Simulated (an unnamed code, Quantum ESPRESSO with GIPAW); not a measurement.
# 31P and 27Al NMR of AlPO4, calculated, part 2 of 2

Aim: the magnetic shielding tensor of every site in AlPO4 and the field gradients at its nuclei.

Quantum ESPRESSO with GIPAW; PBEsol.

So far. Step 3 (Magnetic response): In this run the largest span is that of O (site symmetry 1), with principal values 155.2, 156.2 and 250.4 ppm.

### 4. Quadrupolar couplings

Level of this step: DFT, PBEsol, plane-wave PAW, default files, scalar-relativistic, field gradients (unnamed code).

27Al and 17O have a quadrupole moment, which couples to the field gradient and broadens the lines. The gradient is a property of the ground-state density and needs no response; it is taken from a second code that counts the whole PAW charge. C_Q = eQV_zz/h, with Q = 0.1466 barn for 27Al, -0.02558 barn for 17O.

This step: DFT, PBEsol, plane-wave PAW, default files (PAW set soft_2), scalar-relativistic, field gradients (unnamed code), on the same atoms.

File input.yaml:

```yaml
crystal:
  lattice:
    - [5.1133435699, 0.0, 0.0]
    - [-2.5566717849, 4.4282854298, 0.0]
    - [0.0, 0.0, 11.25435508]
  atoms:
    - { symbol: P, position: [0.0, 0.5, 0.33333333] }
    - { symbol: P, position: [0.5, 0.5, 0.66666667] }
    - { symbol: P, position: [0.5, 0.0, 0.0] }
    - { symbol: Al, position: [0.5, 0.0, 0.5] }
    - { symbol: Al, position: [0.0, 0.5, 0.83333333] }
    - { symbol: Al, position: [0.5, 0.5, 0.16666667] }
    - { symbol: O, position: [0.2239256011, 0.807183183, 0.9223668827] }
    - { symbol: O, position: [0.5832575819, 0.807183183, 0.0776331173] }
    - { symbol: O, position: [0.5832575819, 0.7760743989, 0.5890335427] }
    - { symbol: O, position: [0.7760743989, 0.192816817, 0.9223668827] }
    - { symbol: O, position: [0.192816817, 0.7760743989, 0.4109664573] }
    - { symbol: O, position: [0.192816817, 0.4167424181, 0.2557002127] }
    - { symbol: O, position: [0.807183183, 0.2239256011, 0.4109664573] }
    - { symbol: O, position: [0.4167424181, 0.2239256011, 0.5890335427] }
    - { symbol: O, position: [0.4167424181, 0.192816817, 0.0776331173] }
    - { symbol: O, position: [0.2239256011, 0.4167424181, 0.7442997873] }
    - { symbol: O, position: [0.807183183, 0.5832575819, 0.2557002127] }
    - { symbol: O, position: [0.7760743989, 0.5832575819, 0.7442997873] }
kpoints:
  mp_grid: { grid: [4, 4, 2] }
scf:
  occupations: { method: fixed }
hamiltonian:
  xc: pbesol
  pseudopotentials: { kind: paw, frozen_core: stored }
output:
  forces: false
  stress: false
  efg: { quadrupole_moments_barn: { Al: 0.1466, O: -0.02558 } }
```

Run with:

```console
dft run input.yaml --threads 4 --pin off --max-ram 16384MiB --backend cpu --events-out ev --progress --plain --runs-dir out
```

Output:

```text
[... set-up, SCF cycles and energies left out ...]
--- PAW observables at the nuclei: V_zz in 10²¹ V/m², potentials from the cell's mean, atoms counted from 1 ---
  atom   1  P  V_zz =    +0.461453   η = 0.5363   by run symmetry: allowed
  atom   2  P  V_zz =    +0.461453   η = 0.5363   by run symmetry: allowed
  atom   3  P  V_zz =    +0.461453   η = 0.5363   by run symmetry: allowed
  atom   4  Al V_zz =    +0.973899   η = 0.4664   by run symmetry: allowed   C_q = +3.4523 MHz
  atom   5  Al V_zz =    +0.973899   η = 0.4664   by run symmetry: allowed   C_q = +3.4523 MHz
  atom   6  Al V_zz =    +0.973899   η = 0.4664   by run symmetry: allowed   C_q = +3.4523 MHz
  atom   7  O  V_zz =   +11.009824   η = 0.0582   by run symmetry: allowed   C_q = -6.8098 MHz
  atom   8  O  V_zz =   +11.009824   η = 0.0582   by run symmetry: allowed   C_q = -6.8098 MHz
  atom   9  O  V_zz =   +11.009824   η = 0.0582   by run symmetry: allowed   C_q = -6.8098 MHz
  atom  10  O  V_zz =   +11.009824   η = 0.0582   by run symmetry: allowed   C_q = -6.8098 MHz
  atom  11  O  V_zz =   +11.009824   η = 0.0582   by run symmetry: allowed   C_q = -6.8098 MHz
  atom  12  O  V_zz =   +11.009824   η = 0.0582   by run symmetry: allowed   C_q = -6.8098 MHz
  atom  13  O  V_zz =   +11.009824   η = 0.0582   by run symmetry: allowed   C_q = -6.8098 MHz
  atom  14  O  V_zz =   +11.009824   η = 0.0582   by run symmetry: allowed   C_q = -6.8098 MHz
  atom  15  O  V_zz =   +11.009824   η = 0.0582   by run symmetry: allowed   C_q = -6.8098 MHz
  atom  16  O  V_zz =   +11.009824   η = 0.0582   by run symmetry: allowed   C_q = -6.8098 MHz
  atom  17  O  V_zz =   +11.009824   η = 0.0582   by run symmetry: allowed   C_q = -6.8098 MHz
  atom  18  O  V_zz =   +11.009824   η = 0.0582   by run symmetry: allowed   C_q = -6.8098 MHz
[the lines on potentials at the nuclei are left out]
```

The job ended after 2.8 s (4 threads of Arm Neoverse V1, shared host; peak memory 0.58 GiB; 8.4 s of CPU time).

Among nuclei of half-integer spin the second-order effect is largest for 17O on O (spin 5/2, C_Q -6.81 MHz): at 9.4 T it moves the centre of gravity of the MAS line by -95 ppm from δ_iso, and by a quarter of that at twice the field, by δ_Q = −(3/40)(C_Q/ν0)²(1 + η²/3)[I(I+1) − 3/4]/[I²(2I−1)²] × 10⁶ ppm with ν0 = 54.3 MHz.

### 5. Sites, surroundings and shifts

Covalently bonded atoms count as neighbours within 1.18 times the sum of their radii. Otherwise a cation's neighbours lie within 1.2 times its shortest bond (1.3 for large cations, each anion's radius taken off where they differ), and an anion's are the cations that count it.

```csv
site,atom no.,atoms in cell,surroundings,bonds (Å),σ_iso (ppm),C_Q (MHz),η_Q
P,1,3,"PO4, Q4(4Al)",1.529,315.7,-,-
Al,4,3,AlO4,1.727,516.1,3.45,0.47
O,7,12,"bridging Al-O-P, 154°",1.53 to 1.73,187.3,-6.81,0.06
```

Simulated spectrum: 27Al fast MAS, 9.4 T (104.4 MHz), central transition to second order, lines broadened by 1 ppm; the axis counts ppm from the isotropic position of Al, as −Δσ; rigid lattice, with dipolar and J couplings and satellite transitions left out.

offset (ppm), intensity and a bar:
```
      4.0       0.00 
      3.2       0.00 
      2.4       0.00 
      1.6       0.01 
      0.9       0.01 
      0.1       0.04 #
     -0.7       0.27 ########
     -1.5       0.47 ##############
     -2.3       0.54 ################
     -3.1       0.61 ##################
     -3.8       0.71 #####################
     -4.6       0.91 ###########################
     -5.1       1.00 ##############################
     -5.4       0.97 #############################
     -6.2       0.81 ########################
     -6.9       0.76 #######################
     -7.7       0.76 #######################
     -8.5       0.86 ##########################
     -9.2       1.00 ##############################
     -9.2       0.99 ##############################
    -10.0       0.65 ####################
    -10.8       0.47 ##############
    -11.6       0.40 ############
    -12.4       0.35 ###########
    -13.2       0.24 #######
    -13.9       0.13 ####
    -14.7       0.11 ###
    -15.5       0.10 ###
    -16.3       0.09 ###
    -17.0       0.05 #
    -17.8       0.01 
    -18.6       0.00 
    -19.3       0.00 
    -20.1       0.00 
    -20.9       0.00 
    -21.7       0.00
```

Most prominent maxima (ppm: height): -5.1: 1.00, -9.2: 1.00.

### 6. Outcome

* 31P shielding without shape term: 315.7 ppm
* 27Al shielding without shape term: 516.1 ppm
* 27Al size of C_Q: 3.45 MHz
* 17O shielding without shape term: 187.3 ppm
* 17O size of C_Q: 6.81 MHz

**Reading.** 31P has one site (PO4, Q4(4Al)), with isotropic shielding 315.7 ppm (shape term left out). A shift needs a reference, δ = σ_ref − σ, fixed on measured compounds; with this compound left out, the line does not reach these shieldings, so none is given. No sound run at another cutoff or mesh is at hand, so convergence rests on the f-sum rule and on experience with these files. In PBE checks against another PAW code, field gradients made this way came out (cores as stored) 4 to 9 % larger on O (three silicas and corundum) and 6 % smaller on Al (corundum alone). This build of gipaw.x prints that it is not audited and that its numbers are no references by themselves. It also reports spline_ps as false although the input sets it; why was not traced. The field gradients use PAW files made for PBE.

[Banner, clock, file and message-heading lines were taken out of the pw.x and gipaw.x logs.]

[Logs are printed without paths, hosts, clocks, repeated set-up lines and the standing remarks that a program may print on its own settings, such as how far it seeks lower states.]

[Hosts, paths, dates, database ids (printed as entryN), source tags and the programs' standing remarks are cut or masked in the printed files.]

[Where no reference line passes its bar on scatter, no shift is given, so a measured shift of this compound may stand uncompared.]

[This study's Quantum ESPRESSO runs used a patched development version (8.0dev).]
